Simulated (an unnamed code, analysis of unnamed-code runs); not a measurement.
# Moving an added hole between O sites in Cr2TeO6 (P4_2/mnm), part 2 of 2

Aim: the energy barrier that a trapped hole meets when it moves from one O atom to another one nearby in Cr2TeO6 (P4_2/mnm). The model is a cell of 72 host atoms.

unnamed code; plane-wave PAW DFT, PBEsol+U; relaxation of all atoms of a supercell at fixed charge in a uniform background; PAW set soft_1.

So far. Step 4 (The hole on the second site): The largest changes of the moments are 0.78 μB on O46, 0.08 μB on Cr13 and 0.06 μB on Cr10. The largest part sits on the chosen site. Step 5 (Points on the line between the two structures): Under PBEsol+U (4, 7 eV) at the zone centre alone, the highest filled state is spin down, spread over 5 of 72 atoms, and the lowest empty one, 1.84 eV above it, is spin down, spread over 2 of 72 atoms.

### 5. Points on the line between the two structures (continued)

Valence density in the ac plane at fractional y = 0.764, through the centre, with atoms of Te and O within 0.45 Å of it. It is the smooth field of the valence electrons, not physical close to the nuclei.

Ten steps, logarithmic in the rise over the least value, from '_' (0 e/Å³) to '@' (15 e/Å³), each cell a mean:
```
..______......______________..--++##**==::____________..::--::
________..::....______________::++%%%%**--..______________....
....__....::--::............__..==**##**==::::....____________
::--::::::==++++--::--====--..__..--==++======--::..________..
--++++==--++%%%%##====**##**--..__..::----**%%##++::..______..
==##%%##++++%%@@@@**==**####++::______..--**@@@@%%==::..____..
--**%%##++==**%%%%**--==**##++--..____..::++%%@@%%++::..____..
..==****++----++++==::::--====::..____....--++****++----::....
....------::..::::::::....::::....______..::::------==++++--::
..__......______........______....______..........::++####**--
::____________________________..::::..____________..==**####==
::__________________________..::====--..____________::==++++==
..______......______________..--++##**==..____________..::--::
________........______________::++%%%%**--..______________....
....____..::::::............__..==**##**==::......____________
::--::::::--====--::--====--......--==++======--::..________..
==++++==--==##%%**====**##**--..__..::----**%%##++::..______..
==##%%**==++%%@@@@**==**####++::______..--**@@@@%%==::..____..
--**%%##++==##@@@@##====****++--..____..::++%%@@%%++::..____..
::==****++--==**##**--::--====::..____....--++****++----::....
....------::..::----::....::::....______..::::------==++++--::
..........____..........______....______..........::++####**--
::________________....________..::::..____________..==**####==
::__________________________..::====--::____________::==++++==
```
Columns run along a (11.1 Å), rows up along c (9.1 Å). Atoms in or near the plane, at fractional coordinates: Te at (0.75, 0.25), Te at (0.75, 0.75), Te at (0.25, 0.25), Te at (0.25, 0.76), O at (0.43, 0.27), O at (0.42, 0.76), O at (0.93, 0.07), O at (0.93, 0.57), O at (0.08, 0.23), O at (0.08, 0.73), O at (0.58, 0.42), O at (0.58, 0.92).

Free energies from the first end:

| started from | fraction | energy (eV) | moment change on O30 (μB) | on O46 (μB) |
| --- | --- | --- | --- | --- |
| first site | 0 | 0.000 | 0.80 | 0.00 |
| first site | 0.125 | 0.029 | 0.80 | 0.01 |
| first site | 0.25 | 0.115 | 0.79 | 0.01 |
| first site | 0.375 | 0.256 | 0.79 | 0.01 |
| first site | 0.5 | 0.448 | 0.78 | 0.02 |
| first site | 0.625 | 0.690 | 0.76 | 0.03 |
| second site | 0.875 | -0.050 | 0.01 | 0.77 |
| second site | 0.75 | 0.032 | 0.01 | 0.77 |
| second site | 0.625 | 0.166 | 0.01 | 0.76 |
| second site | 0.5 | 0.351 | 0.02 | 0.74 |
| second site | 0.375 | 0.584 | 0.03 | 0.72 |
| shared | 0.5 | 0.351 | 0.02 | 0.74 |
| second site | 1 | -0.077 | 0.01 | 0.78 |

### 6. Results

```
barrier forward                               : 0.40 eV
barrier backward                              : 0.48 eV
distance of the two sites without the carrier : 2.69 Å
carrier at the midpoint                       : on one site
```

What this shows: On this line the hole must cross about 0.40 eV to hop 2.69 Å; the second site lies 0.08 eV lower, and the way back costs 0.48 eV. The top lies between computed points: the barrier is read where straight lines through the two branches cross, near a fraction of 0.47. At the midpoint the lowest state found keeps the carrier on one site, so the two localised curves cross in a cusp. This suggests weak coupling and a hop slower than the barrier alone implies, though U itself penalises the shared state. The start with the carrier shared fell onto one site. With an assumed attempt frequency of 1e13 per second the rate at 300 K would be 2e+06 per second for this barrier, if every crossing succeeded. A straight line need not be the lowest path, so the true barrier at this U can be lower, or higher if the ends can still break their symmetry. A shorter hop, 2.63 Å to O35, was not computed. No run compares the localised hole with one spread in the band, so its binding is unknown and the barrier may exceed it. The magnetic order was assumed and need not be the ground state. The total moment is locked, so a carrier of the other spin direction was not tried. The program's search for lower electronic states was switched off in all runs, so that each state is followed; none is shown to be the lowest at its structure. No image-charge correction is applied; it nearly cancels along the line while the charge stays localised. Keep in mind: sampling at the zone centre alone can move energies of charged and open-shell states by tenths of an eV or more in cells of this size; gap and trapping depend on the U chosen (Cr d 4.0 eV, O p 7.0 eV); spin–orbit coupling, which can matter with heavy atoms, is left out.

Measured cost of this study's runs, whether or not they are used above (unnamed code, PBEsol+U, spin-polarised, Cr2TeO6, cutoff 420 eV), all on 4 threads of Arm Neoverse V1, shared host:

| run | atoms | charge | k-mesh | runs | wall time |
| --- | --- | --- | --- | --- | --- |
| cell relaxation | 18 | 0 | 6×6×3 | 1 | 4.1 min |
| relaxation of atoms | 72 | 0 | 1×1×1 | 1 | 93 s |
| relaxation of atoms | 72 | +1 | 1×1×1 | 2 | 2.3 min each |
| SCF, from a saved state | 72 | +1 | 1×1×1 | 10 | 33 to 35 s each |
| SCF | 72 | +1 | 1×1×1 | 1 | 73 s |

Each time is that of one step. Some steps read the files of earlier runs, which need not all be listed here.

[Logs are printed without paths, hosts, clocks, repeated set-up lines and the standing remarks that a program may print on its own settings, such as how far it seeks lower states.]

[Hosts, paths, dates, database ids (printed as entryN), source tags and the programs' standing remarks are cut or masked in the printed files.]
